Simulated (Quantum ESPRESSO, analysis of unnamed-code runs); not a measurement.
Records of electronic-structure calculations. Some values are withheld and marked by numbers in brackets.

Vibrations at H_O in HfSiO4 (I4_1/amd) from displaced atoms (Quantum ESPRESSO). The cell holds 48 atoms: 8 Hf, 8 Si, 31 O and 1 H. Its edges and angles: a = 8.950 Å, b = 8.950 Å, c = 9.384 Å, α = 58.4°, β = 58.4°, γ = 63.2°. It derives from HfSiO4. Nearest the centre at fractional (0.692, 0.376, 0.308): H23 at 0.23 Å, Si12 at 1.69 Å, Hf3 at 2.26 Å, O34 at 2.38 Å, O28 at 2.39 Å, Hf7 at 2.40 Å, O44 at 2.78 Å, O37 at 2.78 Å. The cell carries charge +1. The calculation used Quantum ESPRESSO plane-wave DFT, PBE, GBRV 1.5 PBE potentials; relaxation of all atoms of a defect supercell at fixed charge in a uniform background (and 2 further levels or steps) in Quantum ESPRESSO 7.5 and analysis of the unnamed code runs 0.2.0, with cutoff 612.256 eV, 165 bands, valence O: 6.0, H: 1.0, Si: 4.0, Hf: 12.0 e, potential kinds O: us, H: us, Si: us, Hf: us in one of its runs. The atoms displaced is 4 and the highest modes are [1]. The highest mode lies on are H23, share 0.98. It took 25 runs, 21 min in all on 4 MPI ranks of Arm Neoverse V1, shared host (the runs of this entry). The cell carries charge +1 in a uniform background. The program's warnings: negative rho. Limits: harmonic modes at zero temperature, one cell at the zone centre, and PBE's own bond lengths, which move frequencies by a few per cent; hydrogen in a bridge or a short hydrogen bond is strongly anharmonic, and modes on the outer displaced atoms depend on the cut.

Fill in the bracketed values.

[1] highest modes (Hf8Si8HO31 (H_O)): 1974, 958, 929, 742 cm⁻¹. The highest mode lies at 1974 cm⁻¹, with a share of 0.98 on H23.

[Hosts, paths, dates, database ids (printed as entryN), source tags and the programs' standing remarks are cut or masked in the printed files.]
